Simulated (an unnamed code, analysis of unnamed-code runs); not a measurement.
# A hop of H in SrAl2S4 (Cccm), charge +1, part 3 of 4

Wanted: path and barrier of a jump of H in SrAl2S4 (Cccm) at charge +1. The case: H transfer from S to S, in a cell of 56 host atoms with 1 H put in.

unnamed code; plane-wave PAW DFT, PBEsol; nudged elastic band between two relaxed defect structures at fixed charge in a uniform background.

So far: Set-up; Relaxation of the start point, charge +1; Relaxation of the end point, charge +1.

## (4) Nudged elastic band, charge +1

5 movable images are laid between the ends on a pair-potential path, which keeps atoms from colliding in the first guess. Each image feels the true force across the path and a spring force along it. The highest image is set to climb to the top of the path.

This step: plane-wave PAW DFT, PBEsol; nudged elastic band between two relaxed defect structures at fixed charge in a uniform background.

Input file qp1.neb/input.yaml:

```yaml
crystal:
  lattice:
    - [0.0, 10.36681651, 10.41477529]
    - [5.9170856, 0.0, 10.41477529]
    - [5.9170856, 10.36681651, 0.0]
  atoms:
    - { symbol: Sr, position: [0.3703644, 0.87993745, 0.12632909] }
    - { symbol: Sr, position: [0.37319589, 0.8826177, 0.61782374] }
    - { symbol: Sr, position: [0.87474482, 0.37611104, 0.12197097] }
    - { symbol: Sr, position: [0.87950247, 0.37633436, 0.62111688] }
    - { symbol: Sr, position: [0.12276814, 0.62790273, 0.3746356] }
    - { symbol: Sr, position: [0.10693121, 0.63860586, 0.88409814] }
    - { symbol: Sr, position: [0.62406179, 0.12582374, 0.37124432] }
    - { symbol: Sr, position: [0.64467447, 0.09597568, 0.86074988] }
    - { symbol: Al, position: [0.11461265, 0.88714252, 0.11861349] }
    - { symbol: Al, position: [0.1198645, 0.88061007, 0.61828987] }
    - { symbol: Al, position: [0.61362106, 0.3847143, 0.11998719] }
    - { symbol: Al, position: [0.63377097, 0.38412143, 0.60629385] }
    - { symbol: Al, position: [0.38071405, 0.61795698, 0.38063075] }
    - { symbol: Al, position: [0.38031406, 0.6442059, 0.87179163] }
    - { symbol: Al, position: [0.88102757, 0.12035518, 0.37744084] }
    - { symbol: Al, position: [0.87843246, 0.12065084, 0.87899922] }
    - { symbol: Al, position: [0.36922221, 0.133452, 0.36420917] }
    - { symbol: Al, position: [0.36861857, 0.1321809, 0.86627914] }
    - { symbol: Al, position: [0.86977304, 0.63202069, 0.36605688] }
    - { symbol: Al, position: [0.86888881, 0.62730524, 0.8685765] }
    - { symbol: Al, position: [0.13083715, 0.37099624, 0.12890825] }
    - { symbol: Al, position: [0.130571, 0.37173318, 0.62829185] }
    - { symbol: Al, position: [0.62628218, 0.86970708, 0.13173319] }
    - { symbol: Al, position: [0.62874249, 0.87208475, 0.62792608] }
    - { symbol: S, position: [0.32213972, 0.68252502, 0.08702882] }
    - { symbol: S, position: [0.32249856, 0.67426153, 0.59337588] }
    - { symbol: S, position: [0.81955575, 0.18006404, 0.089398] }
    - { symbol: S, position: [0.82786781, 0.1764654, 0.58691837] }
    - { symbol: S, position: [0.17630662, 0.82344398, 0.40857176] }
    - { symbol: S, position: [0.17220542, 0.83184177, 0.90538066] }
    - { symbol: S, position: [0.67368602, 0.32702128, 0.40957806] }
    - { symbol: S, position: [0.67078909, 0.32548374, 0.90821756] }
    - { symbol: S, position: [0.34372466, 0.16084404, 0.06829424] }
    - { symbol: S, position: [0.34200838, 0.16107885, 0.56865804] }
    - { symbol: S, position: [0.83663143, 0.65947876, 0.07532759] }
    - { symbol: S, position: [0.83987697, 0.66234613, 0.5713303] }
    - { symbol: S, position: [0.15824424, 0.34484577, 0.42337281] }
    - { symbol: S, position: [0.16000979, 0.34574835, 0.9227087] }
    - { symbol: S, position: [0.65956483, 0.84288164, 0.42185055] }
    - { symbol: S, position: [0.65681988, 0.83536669, 0.92648976] }
    - { symbol: S, position: [0.41165502, 0.92238579, 0.33253696] }
    - { symbol: S, position: [0.41535853, 0.92028975, 0.8292579] }
    - { symbol: S, position: [0.91813494, 0.41854751, 0.33019523] }
    - { symbol: S, position: [0.92010955, 0.4137317, 0.82954503] }
    - { symbol: S, position: [0.08032591, 0.08694588, 0.16492007] }
    - { symbol: S, position: [0.07945826, 0.08437525, 0.66697738] }
    - { symbol: S, position: [0.5801545, 0.58385422, 0.16682467] }
    - { symbol: S, position: [0.58669235, 0.59001548, 0.6581081] }
    - { symbol: S, position: [0.08317501, 0.58423921, 0.16437243] }
    - { symbol: S, position: [0.07878858, 0.58579249, 0.66870275] }
    - { symbol: S, position: [0.58346878, 0.08113306, 0.16138709] }
    - { symbol: S, position: [0.58129744, 0.08510371, 0.66479037] }
    - { symbol: S, position: [0.41439027, 0.41873359, 0.33229739] }
    - { symbol: S, position: [0.43016783, 0.42033077, 0.83633924] }
    - { symbol: S, position: [0.91580187, 0.92031762, 0.33047194] }
    - { symbol: S, position: [0.91749779, 0.91739322, 0.83127117] }
    - { symbol: H, position: [0.50112577, 0.38679311, 0.89538842] }
total_charge: 1
basis:
  ecutwfc: 420
  xc_grid: 2
hamiltonian:
  xc: pbesol
kpoints:
  mp_grid: { grid: [1, 1, 1] }
scf:
  occupations: { method: fixed }
  max_iter: 60
output:
  forces: true
neb:
  images: 5
  f_tol: 0.05
  climbing: true
  initial_path: idpp
  max_iterations: 45
  order_check: true
  final_atoms:
    - { symbol: Sr, position: [0.37197753, 0.87718599, 0.12539328] }
    - { symbol: Sr, position: [0.36125114, 0.89275398, 0.62990712] }
[... 1 atom line left out ...]
    - { symbol: Sr, position: [0.90367004, 0.3554246, 0.6016702] }
[... 7 atom lines left out ...]
    - { symbol: Al, position: [0.61543168, 0.36649404, 0.62455734] }
[... 1 atom line left out ...]
    - { symbol: Al, position: [0.35522276, 0.61979609, 0.89668182] }
[... 10 atom lines left out ...]
    - { symbol: S, position: [0.31727663, 0.67781623, 0.091847] }
    - { symbol: S, position: [0.32552143, 0.67736889, 0.59015951] }
[... 1 atom line left out ...]
    - { symbol: S, position: [0.82312617, 0.17243211, 0.59161062] }
[... 1 atom line left out ...]
    - { symbol: S, position: [0.16756187, 0.82789838, 0.9099692] }
    - { symbol: S, position: [0.67272971, 0.32632571, 0.4106112] }
    - { symbol: S, position: [0.6742156, 0.3292212, 0.90434983] }
[... 15 atom lines left out ...]
    - { symbol: S, position: [0.57938218, 0.5700201, 0.68695377] }
[... 5 atom lines left out ...]
    - { symbol: S, position: [0.40965381, 0.41325579, 0.83519979] }
[... 2 atom lines left out ...]
    - { symbol: H, position: [0.61225713, 0.49998179, 0.78392006] }
```

On the command line:

```bash
dft run input.yaml --threads 4 --pin off --max-ram 7536MiB --backend cpu --events-out ev --progress --plain --runs-dir out
```

Numbers of over 12 decimals in the logs are rounded to 6 here.

Log:

```text
[...]
Warning: neb: disabling space-group detection — the band's intermediate images generally break the endpoint symmetry, so no spatial operation reduces the k-mesh or symmetrises the density, except that a semilocal band can use its path's symmetry ahead of [...]
[...]
parallel-image band execution: 4 concurrent image workers
NEB image 0
Crystal: 57 atoms, lattice volume = 1277.713 Å³
Basis set: ecut = 420 eV, 24919 PW (Γ), exchange–correlation on 200×162×160 points (8 copies of the dense FFT grid, shifted against one another)
Bands: 217, of which v1, the nominal top of the filled ones, is band 160 counted from 1 (159 counted from 0)
Symmetry: 1 space group operations
k-points: 1
[...]
SCF iter   1: F=—  HF=-64750.293051 eV  |F-HF|=—  |Δ(HF+E_count)|=         —  Δρ=3.41e-3  dr2=3.04e-1  ethr=1.77e-3  ⟨swp⟩=10.0  Hψ=1020  notcnv=0  defer=53
[...]
SCF iter   9: F=-64750.203159 eV  HF=-64750.203159 eV  |F-HF|=5.03e-9  |Δ(HF+E_count)|=   2.86e-7  Δρ=7.02e-7  dr2=1.23e-8  ethr=3.13e-11  ⟨swp⟩=4.0  Hψ=693  notcnv=0
SCF 1 converged in 9 iterations: F = -64750.203159 eV  dr2 = 1.23e-8
[...]
NSCF: frozen V_eff on 1 k-points
NEB image 6
SCF iter   1: F=—  HF=-64750.292306 eV  |F-HF|=—  |Δ(HF+E_count)|=         —  Δρ=3.40e-3  dr2=3.03e-1  ethr=1.77e-3  ⟨swp⟩=10.0  Hψ=1072  notcnv=0  defer=53
[...]
SCF iter   9: F=-64750.203352 eV  HF=-64750.203352 eV  |F-HF|=6.67e-9  |Δ(HF+E_count)|=   2.90e-7  Δρ=6.68e-7  dr2=1.12e-8  ethr=3.13e-11  ⟨swp⟩=5.0  Hψ=699  notcnv=0
SCF 2 converged in 9 iterations: F = -64750.203352 eV  dr2 = 1.12e-8
[...]
NEB end point (image 0): max|allowed force component| = 1.325e-2 eV/Å (the criterion of neb.relax_end_points is 1.000e-2)
NEB end point (image 6): max|allowed force component| = 1.757e-2 eV/Å (the criterion of neb.relax_end_points is 1.000e-2)
NEB image 1
SCF iter   1: F=—  HF=-64749.685489 eV  |F-HF|=—  |Δ(HF+E_count)|=         —  Δρ=3.62e-3  dr2=3.97e-1  ethr=1.77e-3  ⟨swp⟩=10.0  Hψ=974  notcnv=0  defer=54
[...]
SCF iter   9: F=-64749.563782 eV  HF=-64749.563782 eV  |F-HF|=1.95e-8  |Δ(HF+E_count)|=   5.13e-7  Δρ=1.14e-6  dr2=4.18e-8  ethr=3.13e-11  ⟨swp⟩=5.0  Hψ=731  notcnv=0
SCF 3 converged in 9 iterations: F = -64749.563782 eV  dr2 = 4.18e-8
NEB image 2
SCF iter   1: F=—  HF=-64749.053874 eV  |F-HF|=—  |Δ(HF+E_count)|=         —  Δρ=4.68e-3  dr2=6.96e-1  ethr=1.77e-3  ⟨swp⟩=9.0  Hψ=976  notcnv=0  defer=55
[...]
SCF iter   9: F=-64748.838838 eV  HF=-64748.838838 eV  |F-HF|=5.96e-8  |Δ(HF+E_count)|=   8.11e-7  Δρ=1.45e-6  dr2=7.84e-8  ethr=3.13e-11  ⟨swp⟩=5.0  Hψ=765  notcnv=0
SCF 4 converged in 9 iterations: F = -64748.838838 eV  dr2 = 7.84e-8
NEB image 3
SCF iter   1: F=—  HF=-64748.840497 eV  |F-HF|=—  |Δ(HF+E_count)|=         —  Δρ=5.54e-3  dr2=9.54e-1  ethr=1.77e-3  ⟨swp⟩=9.0  Hψ=975  notcnv=0  defer=55
[...]
SCF iter   9: F=-64748.549359 eV  HF=-64748.549359 eV  |F-HF|=8.30e-8  |Δ(HF+E_count)|=   4.50e-7  Δρ=1.36e-6  dr2=5.72e-8  ethr=3.13e-11  ⟨swp⟩=5.0  Hψ=754  notcnv=0
SCF 5 converged in 9 iterations: F = -64748.549359 eV  dr2 = 5.72e-8
NEB image 4
SCF iter   1: F=—  HF=-64749.054346 eV  |F-HF|=—  |Δ(HF+E_count)|=         —  Δρ=4.68e-3  dr2=6.97e-1  ethr=1.77e-3  ⟨swp⟩=9.0  Hψ=976  notcnv=0  defer=55
[...]
SCF iter   9: F=-64748.839078 eV  HF=-64748.839078 eV  |F-HF|=5.99e-8  |Δ(HF+E_count)|=   8.15e-7  Δρ=1.45e-6  dr2=7.77e-8  ethr=3.13e-11  ⟨swp⟩=5.0  Hψ=765  notcnv=0
SCF 6 converged in 9 iterations: F = -64748.839078 eV  dr2 = 7.77e-8
NEB image 5
SCF iter   1: F=—  HF=-64749.685804 eV  |F-HF|=—  |Δ(HF+E_count)|=         —  Δρ=3.62e-3  dr2=3.98e-1  ethr=1.77e-3  ⟨swp⟩=10.0  Hψ=974  notcnv=0  defer=54
[...]
SCF iter   9: F=-64749.563920 eV  HF=-64749.563920 eV  |F-HF|=1.98e-8  |Δ(HF+E_count)|=   5.18e-7  Δρ=1.14e-6  dr2=4.19e-8  ethr=3.13e-11  ⟨swp⟩=5.0  Hψ=731  notcnv=0
SCF 7 converged in 9 iterations: F = -64749.563920 eV  dr2 = 4.19e-8
NEB iter   1: max|band force component| = 2.689e0 eV/Å  barrier→ = 1.6538 eV  barrier← = 1.6540 eV  Δτ_max = 0.2000 Å  (63 SCF iters)
NEB image 1
[...]
SCF iter   8: F=-64750.035786 eV  HF=-64750.035786 eV  |F-HF|=5.62e-8  |Δ(HF+E_count)|=   7.15e-7  Δρ=1.54e-6  dr2=7.56e-8  ethr=3.13e-11  ⟨swp⟩=5.0  Hψ=763  notcnv=0
SCF 8 converged in 8 iterations: F = -64750.035786 eV  dr2 = 7.56e-8
NEB image 2
[...]
SCF iter   8: F=-64749.500887 eV  HF=-64749.500887 eV  |F-HF|=6.66e-8  |Δ(HF+E_count)|=   9.10e-7  Δρ=1.76e-6  dr2=9.83e-8  ethr=3.13e-11  ⟨swp⟩=5.0  Hψ=779  notcnv=0
SCF 9 converged in 8 iterations: F = -64749.500887 eV  dr2 = 9.83e-8
NEB image 3
[...]
SCF iter   9: F=-64749.251541 eV  HF=-64749.251541 eV  |F-HF|=1.72e-8  |Δ(HF+E_count)|=   1.44e-7  Δρ=5.97e-7  dr2=1.11e-8  ethr=3.13e-11  ⟨swp⟩=4.0  Hψ=637  notcnv=0
SCF 10 converged in 9 iterations: F = -64749.251541 eV  dr2 = 1.11e-8
NEB image 4
[...]
SCF iter   8: F=-64749.497032 eV  HF=-64749.497032 eV  |F-HF|=6.62e-8  |Δ(HF+E_count)|=   8.98e-7  Δρ=1.73e-6  dr2=9.39e-8  ethr=3.13e-11  ⟨swp⟩=5.0  Hψ=762  notcnv=0
SCF 11 converged in 8 iterations: F = -64749.497032 eV  dr2 = 9.39e-8
NEB image 5
[...]
SCF iter   8: F=-64750.034435 eV  HF=-64750.034435 eV  |F-HF|=5.40e-8  |Δ(HF+E_count)|=   6.96e-7  Δρ=1.52e-6  dr2=7.32e-8  ethr=3.13e-11  ⟨swp⟩=5.0  Hψ=763  notcnv=0
SCF 12 converged in 8 iterations: F = -64750.034435 eV  dr2 = 7.32e-8
NEB iter   2: max|band force component| = 1.568e0 eV/Å  barrier→ = 0.9516 eV  barrier← = 0.9518 eV  Δτ_max = 0.2000 Å  (41 SCF iters)
NEB image 1
[...]
SCF iter   8: F=-64750.077279 eV  HF=-64750.077279 eV  |F-HF|=1.51e-8  |Δ(HF+E_count)|=   2.58e-8  Δρ=9.35e-7  dr2=1.50e-8  ethr=3.13e-11  ⟨swp⟩=5.0  Hψ=697  notcnv=0
SCF 13 converged in 8 iterations: F = -64750.077279 eV  dr2 = 1.50e-8
NEB image 2
[...]
SCF iter   8: F=-64749.786838 eV  HF=-64749.786838 eV  |F-HF|=8.06e-8  |Δ(HF+E_count)|=   2.43e-7  Δρ=1.35e-6  dr2=4.58e-8  ethr=3.13e-11  ⟨swp⟩=3.0  Hψ=856  notcnv=0
SCF 14 converged in 8 iterations: F = -64749.786838 eV  dr2 = 4.58e-8
NEB image 3
[...]
SCF iter   8: F=-64749.674069 eV  HF=-64749.674069 eV  |F-HF|=6.98e-8  |Δ(HF+E_count)|=   1.79e-7  Δρ=1.32e-6  dr2=4.03e-8  ethr=3.13e-11  ⟨swp⟩=3.0  Hψ=856  notcnv=0
SCF 15 converged in 8 iterations: F = -64749.674069 eV  dr2 = 4.03e-8
NEB image 4
[...]
SCF 103 converged in 8 iterations: F = -64750.160233 eV  dr2 = 1.42e-8
NEB point between images 5 and 6
[...]
SCF iter   8: F=-64750.035793 eV  HF=-64750.035793 eV  |F-HF|=2.11e-8  |Δ(HF+E_count)|=   5.40e-7  Δρ=1.55e-6  dr2=5.20e-8  ethr=3.13e-11  ⟨swp⟩=4.0  Hψ=701  notcnv=0
SCF 104 converged in 8 iterations: F = -64750.035793 eV  dr2 = 5.20e-8
NEB point between images 0 and 1
[...]
SCF iter   9: F=-64750.109628 eV  HF=-64750.109628 eV  |F-HF|=1.37e-8  |Δ(HF+E_count)|=   1.13e-7  Δρ=6.98e-7  dr2=9.67e-9  ethr=3.13e-11  ⟨swp⟩=4.0  Hψ=692  notcnv=0
SCF 105 converged in 9 iterations: F = -64750.109628 eV  dr2 = 9.67e-9
NEB point between images 0 and 1
[...]
SCF iter   7: F=-64750.048383 eV  HF=-64750.048383 eV  |F-HF|=8.60e-8  |Δ(HF+E_count)|=   2.82e-7  Δρ=1.66e-6  dr2=5.86e-8  ethr=3.13e-11  ⟨swp⟩=3.0  Hψ=801  notcnv=0
SCF 106 converged in 7 iterations: F = -64750.048383 eV  dr2 = 5.86e-8
NEB point between images 5 and 6
[...]
SCF iter   7: F=-64750.048976 eV  HF=-64750.048976 eV  |F-HF|=8.59e-8  |Δ(HF+E_count)|=   2.78e-7  Δρ=1.66e-6  dr2=5.84e-8  ethr=3.13e-11  ⟨swp⟩=3.0  Hψ=801  notcnv=0
SCF 107 converged in 7 iterations: F = -64750.048976 eV  dr2 = 5.84e-8
NEB point between images 5 and 6
[...]
SCF iter   9: F=-64750.111737 eV  HF=-64750.111737 eV  |F-HF|=1.47e-8  |Δ(HF+E_count)|=   1.06e-7  Δρ=7.80e-7  dr2=1.12e-8  ethr=3.13e-11  ⟨swp⟩=4.0  Hψ=692  notcnv=0
SCF 108 converged in 9 iterations: F = -64750.111737 eV  dr2 = 1.12e-8
NEB iter  15: max|band force component| = 1.565e-2 eV/Å  barrier→ = 0.2220 eV  barrier← = 0.2222 eV  CI = image 3  CI's point: of a kind that is not told: the force calls were inconclusive, a negative curvature could not be distinguished from the path's own, the only one lies far off the path, or fixed occupations may fill a level only in part  Δτ_max = 0.0000 Å  (288 SCF iters)
SCF converged after 3 iterations
Free energy (F): -64749.981140 eV
[...]
Internal energy: -64749.981140 eV  (E = F + TS)
E sigma→0 (E₀):  -64749.981140 eV
Fermi energy:    4.511121 eV
[...]
--- Forces (eV/Å), atoms counted from 1 ---
  atom   1  Sr     0.00002343    -0.00017474     0.00025728
  atom   2  Sr     0.00006772     0.00020864    -0.00044709
  [... 9 atoms left out ...]
  atom  12  Al    -0.00005940     0.00013056    -0.00003640
  [... 1 atom left out ...]
  atom  14  Al     0.00003769     0.00046383     0.00001667
  [... 10 atoms left out ...]
  atom  25  S     -0.00031350     0.00052834     0.00002463
  atom  26  S      0.00017311     0.00006736     0.00000497
  [... 1 atom left out ...]
  atom  28  S      0.00024220     0.00010855     0.00001006
  [... 1 atom left out ...]
  atom  30  S      0.00015153    -0.00088148    -0.00000683
  [... 1 atom left out ...]
  atom  32  S      0.00001519    -0.00068508    -0.00000009
  [... 15 atoms left out ...]
  atom  48  S      0.00015104    -0.00041971    -0.00036816
  [... 5 atoms left out ...]
  atom  54  S      0.00014562    -0.00037922     0.00038975
  [... 2 atoms left out ...]
  atom  57  H      0.00015207     0.00016834     0.00002377
  max |Σ_I F_I| component: 3.53e-5 eV/Å
--- Band table (eV) ---
[...]
this run last wrote the band of iteration 15 to <dir>
--- NEB band (7 images, 15 band iterations, 790 SCF iterations) ---
  forward barrier  = 0.222019 eV
  backward barrier = 0.222212 eV
  climbing image's point = of a kind that is not told: the force calls were inconclusive, a negative curvature could not be distinguished from the path's own, the only one lies far off the path, or fixed occupations may fill a level only in part (lowest [...]
  energies are F+E_penalty+E_count in eV, relative to image 0
  image     s (Å)  Δ vs image 0  max|band force component| (eV/Å)
      0    0.0000      0.000000                                 —
      1    0.7817      0.112223                          1.565e-2
      2    1.5674      0.021971                          7.619e-3
  *   3    2.3532      0.222019                          1.085e-3
      4    3.1419      0.021571                          7.353e-3
      5    3.9306      0.112566                          1.364e-2
      6    4.7160     -0.000193                                 —
  climbing-image geometry (image 3):
  cell:  # Å, volume = 1277.7126 Å³
    - [0.0, 10.36681651, 10.41477529]
    - [5.9170856, 0.0, 10.41477529]
    - [5.9170856, 10.36681651, 0.0]
  atoms:
    - { symbol: Sr, position: [0.371466, 0.879323, 0.122149] }
    - { symbol: Sr, position: [0.376339, 0.876735, 0.619543] }
    - { symbol: Sr, position: [0.874275, 0.378633, 0.122775] }
    - { symbol: Sr, position: [0.883144, 0.375043, 0.611918] }
    - { symbol: Sr, position: [0.120542, 0.628403, 0.373074] }
    - { symbol: Sr, position: [0.123132, 0.623528, 0.872749] }
    - { symbol: Sr, position: [0.621234, 0.125593, 0.375818] }
    - { symbol: Sr, position: [0.624820, 0.116728, 0.870241] }
    - { symbol: Al, position: [0.113536, 0.886332, 0.119976] }
    - { symbol: Al, position: [0.119974, 0.879893, 0.613061] }
    - { symbol: Al, position: [0.606237, 0.393631, 0.131110] }
    - { symbol: Al, position: [0.614556, 0.385313, 0.617303] }
    - { symbol: Al, position: [0.376432, 0.623435, 0.381524] }
    - { symbol: Al, position: [0.370602, 0.629264, 0.877319] }
    - { symbol: Al, position: [0.878116, 0.121752, 0.381141] }
    - { symbol: Al, position: [0.906669, 0.093198, 0.873282] }
    - { symbol: Al, position: [0.369486, 0.131840, 0.364899] }
    - { symbol: Al, position: [0.366681, 0.131782, 0.866751] }
    - { symbol: Al, position: [0.868085, 0.633187, 0.365347] }
    - { symbol: Al, position: [0.868027, 0.630382, 0.866358] }
    - { symbol: Al, position: [0.128450, 0.372407, 0.128393] }
    - { symbol: Al, position: [0.128679, 0.372071, 0.628292] }
    - { symbol: Al, position: [0.627796, 0.871188, 0.129175] }
    - { symbol: Al, position: [0.627461, 0.871417, 0.629382] }
    - { symbol: S, position: [0.320714, 0.679152, 0.086077] }
    - { symbol: S, position: [0.321444, 0.678424, 0.590791] }
    - { symbol: S, position: [0.815531, 0.184336, 0.087551] }
    - { symbol: S, position: [0.817675, 0.182191, 0.593993] }
    - { symbol: S, position: [0.174295, 0.825573, 0.404759] }
    - { symbol: S, position: [0.165070, 0.834797, 0.909646] }
    - { symbol: S, position: [0.674758, 0.325110, 0.406040] }
    - { symbol: S, position: [0.679444, 0.320423, 0.914344] }
    - { symbol: S, position: [0.338684, 0.160832, 0.071218] }
    - { symbol: S, position: [0.339208, 0.161037, 0.570841] }
    - { symbol: S, position: [0.838830, 0.660660, 0.071218] }
    - { symbol: S, position: [0.839035, 0.661183, 0.570867] }
    - { symbol: S, position: [0.159338, 0.343289, 0.421662] }
    - { symbol: S, position: [0.156628, 0.343027, 0.923879] }
    - { symbol: S, position: [0.656840, 0.843239, 0.423667] }
    - { symbol: S, position: [0.656578, 0.840530, 0.924422] }
    - { symbol: S, position: [0.414517, 0.920419, 0.330374] }
    - { symbol: S, position: [0.414483, 0.919216, 0.830239] }
    - { symbol: S, position: [0.915296, 0.420366, 0.329902] }
    - { symbol: S, position: [0.916299, 0.417615, 0.828846] }
    - { symbol: S, position: [0.078415, 0.086409, 0.167751] }
    - { symbol: S, position: [0.085185, 0.081370, 0.660212] }
    - { symbol: S, position: [0.577712, 0.589138, 0.169585] }
    - { symbol: S, position: [0.579279, 0.584394, 0.669425] }
    - { symbol: S, position: [0.080652, 0.585384, 0.164069] }
    - { symbol: S, position: [0.079448, 0.585350, 0.665443] }
    - { symbol: S, position: [0.582253, 0.083568, 0.162893] }
    - { symbol: S, position: [0.579501, 0.084570, 0.665697] }
    - { symbol: S, position: [0.410729, 0.422155, 0.336568] }
    - { symbol: S, position: [0.415472, 0.420588, 0.833227] }
    - { symbol: S, position: [0.913457, 0.921453, 0.332708] }
    - { symbol: S, position: [0.918498, 0.914682, 0.826899] }
    - { symbol: H, position: [0.593985, 0.405883, 0.868940] }
```

Elapsed: 11 min, on 4 threads of Arm Neoverse V2, shared host; peak memory 4.4 GiB; 31 min of CPU time.

Images along the path:

| image | path (Å) | energy (eV) | H57: x, y, z (Å) |
| --- | --- | --- | --- |
| 0 | 0.000 | 0.0000 | 7.587, 14.477, 9.247 |
| 1 | 0.782 | 0.1122 | 7.463, 15.045, 9.617 |
| 2 | 1.567 | 0.0220 | 7.584, 15.440, 9.846 |
| 3 | 2.353 | 0.2220 | 7.543, 15.166, 10.413 |
| 4 | 3.142 | 0.0216 | 7.585, 15.441, 10.982 |
| 5 | 3.931 | 0.1126 | 7.463, 15.042, 11.210 |
| 6 | 4.716 | -0.0002 | 7.597, 14.474, 11.584 |

This step gave:

| Property | Result |
| --- | --- |
| free energy | -64749.9811 eV |
| barrier forward | 0.2220 eV |
| barrier backward | 0.2222 eV |
| end less start | -1.93e-4 eV |
| hop length | 2.336 Å |

Track of the atom that was set to move:

| image | x (Å) | y (Å) | z (Å) | nearest neighbour | distance (Å) |
| --- | --- | --- | --- | --- | --- |
| 0 | 7.587 | 14.48 | 9.247 | S | 1.411 |
| 1 | 7.463 | 15.04 | 9.617 | S | 1.524 |
| 2 | 7.584 | 15.44 | 9.846 | S | 1.377 |
| 3 | 7.543 | 15.17 | 10.41 | S | 1.377 |
| 4 | 7.585 | 15.44 | 10.98 | S | 1.377 |
| 5 | 7.463 | 15.04 | 11.21 | S | 1.527 |
| 6 | 7.597 | 14.47 | 11.58 | S | 1.41 |

The band met its tolerance of 0.05 eV/Å after 15 iterations, with image 3 on top (the start counts as 0). H57, which moves farthest between the ends, has 1 S at 1.41 Å nearest at the start and 1 S at 1.38 Å at the top. The path has 3 maxima, and only the highest was climbed; it lies 0.20 eV above the dip at image 2.

(Part 3 of 4 ends here.)

[Logs are printed without paths, hosts, clocks, repeated set-up lines and the standing remarks that a program may print on its own settings, such as how far it seeks lower states.]

[Hosts, paths, dates, database ids (printed as entryN), source tags and the programs' standing remarks are cut or masked in the printed files.]
